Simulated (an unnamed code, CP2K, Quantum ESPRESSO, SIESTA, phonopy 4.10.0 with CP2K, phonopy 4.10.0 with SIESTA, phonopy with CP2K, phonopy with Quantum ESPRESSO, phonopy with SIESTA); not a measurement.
# BN (P6_3mc): zone-centre modes from displaced atoms, part 2 of 2

Wanted: relaxed cell and Γ modes of BN (P6_3mc), from more than one program.

Quantum ESPRESSO 7.5; DFT LDA, plane waves, GBRV ultrasoft pseudopotentials (first level; the others are named where they enter).

So far, highest optical zone-centre mode (no LO-TO term) (cm⁻¹): step 5 (from forces to phonons, Quantum ESPRESSO LDA (own cell)) 1134.

### 7. Displaced cells, SIESTA LDA TZP (own cell)

Level of this step: DFT LDA, numerical atomic orbitals (TZP), PseudoDojo norm-conserving pseudopotentials converted to PSML (SIESTA).

File forces.py:

```python
import os
import numpy as np
from ase.io import read, write
from ase.units import Rydberg
from ase.calculators.siesta import Siesta
from ase.calculators.siesta.parameters import Species
from glob import glob

def calculator(label):
    return Siesta(label='siesta', directory=label, command='mpirun -n 4 siesta < PREFIX.fdf > PREFIX.out', xc='PW92', basis_set='TZP',
                  energy_shift=0.01 * Rydberg, mesh_cutoff=800 * Rydberg, spin='non-polarized', pseudo_path=os.path.abspath('pseudo'), symlink_pseudos=True,
                  species=[Species(symbol=e, basis_set='TZP', pseudopotential=e + '.psml') for e in ['B', 'N']],
                  fdf_arguments={'kgrid.MonkhorstPack': ['9 0 0 0.0', '0 9 0 0.0', '0 0 6 0.0'], 'SCF.DM.Tolerance': 1e-6, 'MaxSCFIterations': 200, 'SCF.MustConverge': True,
                                 'ElectronicTemperature': '0.01 eV', 'SCF.Mixer.Weight': 0.2, 'SCF.Mixer.History': 8, 'Diag.ParallelOverK': True,
                                 'Grid.CellSampling': ['0.5 0.5 0.0', '0.5 0.0 0.5', '0.0 0.5 0.5']})

forces = []
for name in sorted(glob('POSCAR-*')):
    atoms = read(name, format='vasp')
    atoms.calc = calculator(name.replace('POSCAR', 'disp'))
    forces.append(atoms.get_forces())
    print(name, 'energy', round(atoms.get_potential_energy(), 6), 'eV  largest force', round(float(abs(forces[-1]).max()), 5), 'eV/A', flush=True)
np.save('forces.npy', np.array(forces))
```

File POSCAR:

```
B  N 
 1.0000000000000000
     2.5301972278373732    0.0000000000000000    0.0000000000000000
    -1.2650986139186862    2.1912150758921283    0.0000000000000000
     0.0000000000000000    0.0000000000000000    4.1860452999999991
 B   N  
   2   2
Direct
  0.6666666666666666  0.3333333333333333  0.9996421999999999
  0.3333333333333333  0.6666666666666666  0.4996422000000000
  0.6666666666666666  0.3333333333333333  0.6253540000000000
  0.3333333333333333  0.6666666666666666  0.1253540000000000
```

File displace.py:

```python
import phonopy
from phonopy.interface.calculator import read_crystal_structure, write_supercells_with_displacements

cell, info = read_crystal_structure('POSCAR', interface_mode='vasp')
ph = phonopy.Phonopy(cell, supercell_matrix=[1, 1, 1], primitive_matrix='P')
ph.generate_displacements(distance=0.02)
write_supercells_with_displacements('vasp', ph.supercell, ph.supercells_with_displacements)
ph.save('phonopy_disp.yaml')
print(len(ph.supercells_with_displacements), 'displaced supercells of', len(ph.supercell), 'atoms')
```

Command:

```bash
> python displace.py
> python forces.py
```

The log of the run:

```text
POSCAR-001 energy -730.220357 eV  largest force 0.61782 eV/A
POSCAR-002 energy -730.220251 eV  largest force 0.64734 eV/A
POSCAR-003 energy -730.219836 eV  largest force 0.69348 eV/A
POSCAR-004 energy -730.219896 eV  largest force 0.67081 eV/A
```

Numbers from this step:

```yaml
net_force_left_over_by_displaced_cell: 4.60e-4, 3.10e-4, 3.20e-4, 2.00e-4 eV/Å
```

The largest force components lie between 0.62 and 0.69 eV/Å.

### 8. From forces to phonons, SIESTA LDA TZP (own cell)

File phonons.py:

```python
import numpy as np
import phonopy

ph = phonopy.load('phonopy_disp.yaml', produce_fc=False, is_nac=False)
f = np.load('forces.npy')
ph.forces = f - f.mean(axis=1, keepdims=True)
ph.produce_force_constants()
ph.symmetrize_force_constants()
ph.run_qpoints([[0, 0, 0]])
print('THz', np.round(ph.qpoints.frequencies[0], 3))
ph.set_irreps([0, 0, 0], degeneracy_tolerance=0.05)
ph.show_irreps()
```

Command:

```bash
> python phonons.py
```

The log of the run:

```text
THz [-0.    -0.     0.    14.201 14.201 29.755 29.986 29.986 31.965 32.869
 32.869 33.979]

-------------------------------
  Irreducible representations
-------------------------------
q-point: [0. 0. 0.]
Point group: 6mm
Point group at q-point: 6mm

Original rotation matrices:

     1         2         3         4         5         6
 --------  --------  --------  --------  --------  --------
  1  0  0   1 -1  0   0 -1  0  -1  0  0  -1  1  0   0  1  0
  0  1  0   1  0  0   1 -1  0   0 -1  0  -1  0  0  -1  1  0
  0  0  1   0  0  1   0  0  1   0  0  1   0  0  1   0  0  1

     7         8         9        10        11        12
 --------  --------  --------  --------  --------  --------
  0  1  0   1  0  0   1 -1  0   0 -1  0  -1  0  0  -1  1  0
  1  0  0   1 -1  0   0 -1  0  -1  0  0  -1  1  0   0  1  0
  0  0  1   0  0  1   0  0  1   0  0  1   0  0  1   0  0  1

Transformation matrix:

 1.000  0.000  0.000
 0.000  1.000  0.000
 0.000  0.000  1.000

Rotation matrices after transformation matrix:

     E        C6        C3        C2        C3        C6
 --------  --------  --------  --------  --------  --------
  1  0  0   1 -1  0   0 -1  0  -1  0  0  -1  1  0   0  1  0
  0  1  0   1  0  0   1 -1  0   0 -1  0  -1  0  0  -1  1  0
  0  0  1   0  0  1   0  0  1   0  0  1   0  0  1   0  0  1

    sgd       sgv       sgd       sgv       sgd       sgv
 --------  --------  --------  --------  --------  --------
  0  1  0   1  0  0   1 -1  0   0 -1  0  -1  0  0  -1  1  0
  1  0  0   1 -1  0   0 -1  0  -1  0  0  -1  1  0   0  1  0
  0  0  1   0  0  1   0  0  1   0  0  1   0  0  1   0  0  1

Character table:

  1 (  -0.000): Not found. Try adjusting tolerance value in IRREPS.
    ( 3,   0.0) ( 2,   0.0) ( 0,   0.0) ( 1, 180.0) ( 0,   0.0) ( 2,   0.0)
    ( 1,   0.0) ( 1,   0.0) ( 1,   0.0) ( 1,   0.0) ( 1,   0.0) ( 1,   0.0)

  4 (  14.201): E2
    ( 2,   0.0) ( 1, 180.0) ( 1, 180.0) ( 2,   0.0) ( 1, 180.0) ( 1, 180.0)
    ( 0,   0.0) ( 0,   0.0) ( 0,   0.0) ( 0,   0.0) ( 0,   0.0) ( 0,   0.0)

  6 (  29.755): B1
    ( 1,   0.0) ( 1, 180.0) ( 1,   0.0) ( 1, 180.0) ( 1,   0.0) ( 1, 180.0)
    ( 1, 180.0) ( 1,   0.0) ( 1, 180.0) ( 1,   0.0) ( 1, 180.0) ( 1,   0.0)

  7 (  29.986): E2
    ( 2,   0.0) ( 1, 180.0) ( 1, 180.0) ( 2,   0.0) ( 1, 180.0) ( 1, 180.0)
    ( 0,   0.0) ( 0,   0.0) ( 0,   0.0) ( 0,   0.0) ( 0,   0.0) ( 0,   0.0)

  9 (  31.965): A1
    ( 1,   0.0) ( 1,   0.0) ( 1,   0.0) ( 1,   0.0) ( 1,   0.0) ( 1,   0.0)
    ( 1,   0.0) ( 1,   0.0) ( 1,   0.0) ( 1,   0.0) ( 1,   0.0) ( 1,   0.0)

 10 (  32.869): E1
    ( 2,   0.0) ( 1,   0.0) ( 1, 180.0) ( 2, 180.0) ( 1, 180.0) ( 1,   0.0)
    ( 0,   0.0) ( 0,   0.0) ( 0,   0.0) ( 0,   0.0) ( 0,   0.0) ( 0,   0.0)

 12 (  33.979): B1
    ( 1,   0.0) ( 1, 180.0) ( 1,   0.0) ( 1, 180.0) ( 1,   0.0) ( 1, 180.0)
    ( 1, 180.0) ( 1,   0.0) ( 1, 180.0) ( 1,   0.0) ( 1, 180.0) ( 1,   0.0)
```

Numbers from this step:

* highest optical zone-centre mode (no LO-TO term): 1133 cm⁻¹
* lowest optical zone-centre mode: 473.7 cm⁻¹

No LO-TO term; unit eigenvectors of the mass-weighted matrix. Modes at Γ, with each element's share of the kinetic energy:

```
mode  frequency (cm⁻¹)  B %  N %
   1               0.0   44   56
   2               0.0   44   56
   3               0.0   44   56
   4             473.7   41   59
   5             473.7   41   59
   6             992.5   22   78
   7            1000.2   59   41
   8            1000.2   59   41
   9            1066.2   56   44
  10            1096.4   56   44
  11            1096.4   56   44
  12            1133.4   78   22
```

The highest optical mode goes from 1134.2 cm⁻¹ in the first level to 1133.4 cm⁻¹, in a cell 0.5 % larger.

### 9. The two compared: Quantum ESPRESSO LDA GBRV ultrasoft 45 (own cell) and SIESTA LDA TZP (own cell)

Modes are matched by rank at each shared wavevector, so modes of unlike symmetry can be paired where their order differs.

Numbers from this step:

```
root-mean-square difference : 12.39 cm⁻¹
largest difference          : 17.84 cm⁻¹
```

Mode numbers are those of the first run; the acoustic modes at Γ are left out. Frequencies side by side, by row:

```
q (reciprocal lattice)  mode  Quantum ESPRESSO LDA GBRV ultrasoft 45 (own cell) (cm⁻¹)  SIESTA LDA TZP (own cell) (cm⁻¹)
                 0 0 0     4                                                     474.9                             473.7
                 0 0 0     5                                                     474.9                             473.7
                 0 0 0     6                                                     984.1                             992.5
                 0 0 0     7                                                     984.1                              1000
                 0 0 0     8                                                     984.1                              1000
                 0 0 0     9                                                      1048                              1066
                 0 0 0    10                                                      1081                              1096
                 0 0 0    11                                                      1081                              1096
                 0 0 0    12                                                      1134                              1133
```

The largest difference on the solved modes is 17.8 cm⁻¹, 1.6 % of the first level's highest frequency, between 1048 and 1066 cm⁻¹ as paired by rank.

### 10. Atoms to rest in the given cell, CP2K LDA DZVP-MOLOPT-SR-GTH

The cell is kept, and the atoms are brought to rest at this level, so that the force constants belong to its own geometry. Gaussian orbitals (DZVP-MOLOPT-SR-GTH) carry the states and a plane-wave grid the density; both limit the forces.

This step: DFT LDA, Gaussian and plane waves, DZVP-MOLOPT-SR-GTH basis, GTH pseudopotentials (CP2K 2026.2).

File relax.py:

```python
import os
import numpy as np
from ase.io import read, write
from ase.units import Rydberg
from ase.calculators.cp2k import CP2K
from ase.constraints import FixSymmetry
from ase.optimize import BFGS

INP = '''&FORCE_EVAL
 &DFT
  &XC
   &XC_FUNCTIONAL PADE
   &END
  &END
  &MGRID
   REL_CUTOFF 60
  &END
  &QS
   EPS_DEFAULT 1E-12
  &END
  &KPOINTS
   SCHEME MONKHORST-PACK 9 9 6
   GAMMA_CENTERED T
  &END
  &SCF
   EPS_SCF 2E-8
   SCF_GUESS ATOMIC
   ADDED_MOS 8
   &DIAGONALIZATION
   &END
   &MIXING
    METHOD BROYDEN_MIXING
    ALPHA 0.2
    NBUFFER 10
   &END
   &SMEAR
    METHOD FERMI_DIRAC
    ELECTRONIC_TEMPERATURE 300
   &END
  &END
 &END
&END'''

def calculator(label):
    return CP2K(command='mpirun -n 4 cp2k.psmp -s', label=label, xc=None, basis_set='DZVP-MOLOPT-SR-GTH', basis_set_file='BASIS_MOLOPT',
                potential_file='GTH_POTENTIALS', pseudo_potential='GTH-PADE', cutoff=1200 * Rydberg, max_scf=200,
                stress_tensor=False, print_level='MEDIUM', inp=INP)

atoms = read('POSCAR')
atoms.set_constraint(FixSymmetry(atoms, symprec=1e-3))
atoms.calc = calculator('relax')
opt = BFGS(atoms, trajectory='relax.traj')
if not opt.run(fmax=0.002, steps=80):
    raise RuntimeError('relaxation not converged')
print('cell', atoms.cell.cellpar().round(4), 'volume per atom', round(atoms.get_volume() / len(atoms), 4))
```

File POSCAR:

```
B  N 
 1.0000000000000000
     2.5259152398341369    0.0000000000000000    0.0000000000000000
    -1.2629576199170685    2.1875067655026261    0.0000000000000000
     0.0000000000000000    0.0000000000000000    4.1789993999999995
 B   N  
   2   2
Direct
  0.6666666666666667  0.3333333333333333  0.9997027000000002
  0.3333333333333334  0.6666666666666666  0.4997027000000001
  0.6666666666666667  0.3333333333333333  0.6252972999999999
  0.3333333333333334  0.6666666666666666  0.1252973000000000
```

Command:

```bash
> python relax.py
```

The log of the run:

```text
[clock times left out]
Step          Energy          fmax
BFGS:    0     -702.221818        0.006800
BFGS:    1     -702.221819        0.002250
BFGS:    2     -702.221819        0.000431
cell [  2.5259   2.5259   4.179   90.      90.     120.    ] volume per atom 5.7727
```

No atom moved by 0.005 Å in the relaxation.

Numbers from this step:

* volume per atom: 5.773 Å³

The free energy falls by 0.0 meV an atom, and the optimiser's largest gradient ends at 4.3e-4 eV/Å.

### 11. Forces on displaced atoms, CP2K LDA DZVP-MOLOPT-SR-GTH

File forces.py:

```python
import os
import numpy as np
from ase.io import read, write
from ase.units import Rydberg
from ase.calculators.cp2k import CP2K
from glob import glob

INP = '''&FORCE_EVAL
 &DFT
  &XC
   &XC_FUNCTIONAL PADE
   &END
  &END
  &MGRID
   REL_CUTOFF 60
  &END
  &QS
   EPS_DEFAULT 1E-12
  &END
  &KPOINTS
   SCHEME MONKHORST-PACK 9 9 6
   GAMMA_CENTERED T
  &END
  &SCF
   EPS_SCF 2E-8
   SCF_GUESS ATOMIC
   ADDED_MOS 8
   &DIAGONALIZATION
   &END
   &MIXING
    METHOD BROYDEN_MIXING
    ALPHA 0.2
    NBUFFER 10
   &END
   &SMEAR
    METHOD FERMI_DIRAC
    ELECTRONIC_TEMPERATURE 300
   &END
  &END
 &END
&END'''

def calculator(label):
    return CP2K(command='mpirun -n 4 cp2k.psmp -s', label=label, xc=None, basis_set='DZVP-MOLOPT-SR-GTH', basis_set_file='BASIS_MOLOPT',
                potential_file='GTH_POTENTIALS', pseudo_potential='GTH-PADE', cutoff=1200 * Rydberg, max_scf=200,
                stress_tensor=False, print_level='MEDIUM', inp=INP)

forces = []
for name in sorted(glob('POSCAR-*')):
    atoms = read(name, format='vasp')
    atoms.calc = calculator(name.replace('POSCAR', 'disp'))
    forces.append(atoms.get_forces())
    print(name, 'energy', round(atoms.get_potential_energy(), 6), 'eV  largest force', round(float(abs(forces[-1]).max()), 5), 'eV/A', flush=True)
    atoms.calc.close()
np.save('forces.npy', np.array(forces))
```

File POSCAR:

```
B  N 
 1.0000000000000000
     2.5259152398341369    0.0000000000000000    0.0000000000000000
    -1.2629576199170685    2.1875067655026261    0.0000000000000000
     0.0000000000000000    0.0000000000000000    4.1789993999999995
 B   N  
   2   2
Direct
  0.6666666666666667  0.3333333333333333  0.9997302000000000
  0.3333333333333334  0.6666666666666666  0.4997302000000000
  0.6666666666666667  0.3333333333333333  0.6252631000000000
  0.3333333333333334  0.6666666666666666  0.1252631000000000
```

displace.py is that of step 7.

Command:

```bash
> python displace.py
> python forces.py
```

The log of the run:

```text
POSCAR-001 energy -702.215058 eV  largest force 0.61424 eV/A
POSCAR-002 energy -702.214978 eV  largest force 0.64189 eV/A
POSCAR-003 energy -702.214614 eV  largest force 0.68081 eV/A
POSCAR-004 energy -702.214655 eV  largest force 0.66094 eV/A
```

Numbers from this step:

| Property | Result |
| --- | --- |
| net force left over, by displaced cell | 0.00165, 0.00162, 3.80e-4, 7.20e-4 eV/Å |

The largest force components lie between 0.61 and 0.68 eV/Å.

### 12. From forces to phonons, CP2K LDA DZVP-MOLOPT-SR-GTH

phonons.py is that of step 8.

Command:

```bash
> python phonons.py
```

The log of the run:

```text
THz [-0.     0.     0.    14.363 14.363 29.464 29.597 29.597 31.584 32.637
 32.637 34.077]

-------------------------------
  Irreducible representations
-------------------------------
q-point: [0. 0. 0.]
Point group: 6mm
Point group at q-point: 6mm

Original rotation matrices:

     1         2         3         4         5         6
 --------  --------  --------  --------  --------  --------
  1  0  0   1 -1  0   0 -1  0  -1  0  0  -1  1  0   0  1  0
  0  1  0   1  0  0   1 -1  0   0 -1  0  -1  0  0  -1  1  0
  0  0  1   0  0  1   0  0  1   0  0  1   0  0  1   0  0  1

     7         8         9        10        11        12
 --------  --------  --------  --------  --------  --------
[...]
Transformation matrix:

 1.000  0.000  0.000
 0.000  1.000  0.000
 0.000  0.000  1.000

Rotation matrices after transformation matrix:

     E        C6        C3        C2        C3        C6
 --------  --------  --------  --------  --------  --------
[...]
sgd       sgv       sgd       sgv       sgd       sgv
 --------  --------  --------  --------  --------  --------
[...]
1  0  0   1 -1  0   0 -1  0  -1  0  0  -1  1  0   0  1  0
  0  0  1   0  0  1   0  0  1   0  0  1   0  0  1   0  0  1

Character table:

  1 (  -0.000): Not found. Try adjusting tolerance value in IRREPS.
    ( 3,   0.0) ( 2,   0.0) ( 0,   0.0) ( 1, 180.0) ( 0,   0.0) ( 2,   0.0)
    ( 1,   0.0) ( 1,   0.0) ( 1,   0.0) ( 1,   0.0) ( 1,   0.0) ( 1,   0.0)

  4 (  14.363): E2
    ( 2,   0.0) ( 1, 180.0) ( 1, 180.0) ( 2,   0.0) ( 1, 180.0) ( 1, 180.0)
[...]
6 (  29.464): B1
[...]
7 (  29.597): E2
[...]
9 (  31.584): A1
[...]
10 (  32.637): E1
[...]
12 (  34.077): B1
    ( 1,   0.0) ( 1, 180.0) ( 1,   0.0) ( 1, 180.0) ( 1,   0.0) ( 1, 180.0)
    ( 1, 180.0) ( 1,   0.0) ( 1, 180.0) ( 1,   0.0) ( 1, 180.0) ( 1,   0.0)
```

Worked out from the results:

- highest optical zone-centre mode (no LO-TO term): 1137 cm⁻¹
- lowest optical zone-centre mode: 479.1 cm⁻¹

No LO-TO term; unit eigenvectors of the mass-weighted matrix. Modes at Γ, with each element's share of the kinetic energy:

```
mode  frequency (cm⁻¹)  B %  N %
   1               0.0   44   56
   2               0.0   44   56
   3               0.0   44   56
   4             479.1   41   59
   5             479.1   41   59
   6             982.8   22   78
   7             987.2   59   41
   8             987.2   59   41
   9            1053.5   56   44
  10            1088.6   56   44
  11            1088.6   56   44
  12            1136.7   78   22
```

The highest optical mode goes from 1134.2 cm⁻¹ in the first level to 1136.7 cm⁻¹ in the same cell.

### 13. The two compared: Quantum ESPRESSO LDA GBRV ultrasoft 45 (own cell) and CP2K LDA DZVP-MOLOPT-SR-GTH 1200

Modes are paired by rank here, not by symmetry.

Numbers from this step:

| Property | Result |
| --- | --- |
| root-mean-square difference | 4.77 cm⁻¹ |
| largest difference | 7.59 cm⁻¹ |

Mode numbers are those of the first run; the acoustic modes at Γ are left out. Frequencies side by side, by row:

```
q (reciprocal lattice)  mode  Quantum ESPRESSO LDA GBRV ultrasoft 45 (own cell) (cm⁻¹)  CP2K LDA DZVP-MOLOPT-SR-GTH 1200 (cm⁻¹)
                 0 0 0     4                                                     474.9                                    479.1
                 0 0 0     5                                                     474.9                                    479.1
                 0 0 0     6                                                     984.1                                    982.8
                 0 0 0     7                                                     984.1                                    987.2
                 0 0 0     8                                                     984.1                                    987.2
                 0 0 0     9                                                      1048                                     1054
                 0 0 0    10                                                      1081                                     1089
                 0 0 0    11                                                      1081                                     1089
                 0 0 0    12                                                      1134                                     1137
```

The largest difference on the solved modes is 7.6 cm⁻¹, 0.67 % of the first level's highest frequency, between 1081 and 1089 cm⁻¹ as paired by rank.

### 14. All levels side by side

Results are set side by side.

Optical modes at the zone centre, no LO-TO term. Levels:

```
                                            level  volume (Å³/atom)  highest (cm⁻¹)  median (cm⁻¹)  lowest optical (cm⁻¹)  imaginary modes
Quantum ESPRESSO LDA GBRV ultrasoft 45 (own cell)             5.773            1134          984.1                  474.9                0
                        SIESTA LDA TZP (own cell)             5.802            1133           1000                  473.7                0
                 CP2K LDA DZVP-MOLOPT-SR-GTH 1200             5.773            1137          987.2                  479.1                0
```

The highest mode spans 1133.4 to 1136.7 cm⁻¹ over the rows.

### 15. Results

```
space group after relaxation                                                       : P6_3mc
highest and lowest optical mode, Quantum ESPRESSO LDA GBRV ultrasoft 45 (own cell) : 1134 and 475 cm⁻¹
highest and lowest optical mode, SIESTA LDA TZP (own cell)                         : 1133 and 474 cm⁻¹
highest and lowest optical mode, CP2K LDA DZVP-MOLOPT-SR-GTH 1200                  : 1137 and 479 cm⁻¹
highest optical zone-centre mode (no LO-TO term) (first level)                     : 1134 cm⁻¹
```

With Quantum ESPRESSO LDA the optical modes of BN at the zone centre run from 475 to 1134 cm⁻¹, so it is stable at Γ. Without the LO-TO term the highest polar mode is the transverse one. In the first level's cell, CP2K LDA DZVP-MOLOPT-SR-GTH 1200 misses Quantum ESPRESSO LDA GBRV ultrasoft 45 by 0.42 % of its highest frequency (root mean square). Each in its own relaxed cell, SIESTA LDA TZP misses Quantum ESPRESSO LDA GBRV ultrasoft 45 by 1.1 % of its highest frequency (root mean square). SIESTA LDA TZP (own cell) and CP2K LDA DZVP-MOLOPT-SR-GTH 1200 stand 0.82 % apart by the same measure. Where modes are paired by rank, a crossing of modes can hide larger changes than these shares show. No row of the table has an imaginary mode at the zone centre; other wavevectors were not solved. No LO-TO term was added to the displaced-cell results, so polar modes near Γ lack their splitting. These are harmonic frequencies at zero temperature: anharmonic shifts and linewidths and thermal expansion are left out. The unnamed code's run uses PAW files made for PBE under another functional. The structure comes from a database and need not be the phase that is stable at ambient conditions.

[Host names and launcher messages were left out of these logs when they were recorded.]

[Logs are printed without paths, hosts, clocks, repeated set-up lines and the standing remarks that a program may print on its own settings, such as how far it seeks lower states.]

[Hosts, paths, dates, database ids (printed as entryN), source tags and the programs' standing remarks are cut or masked in the printed files.]
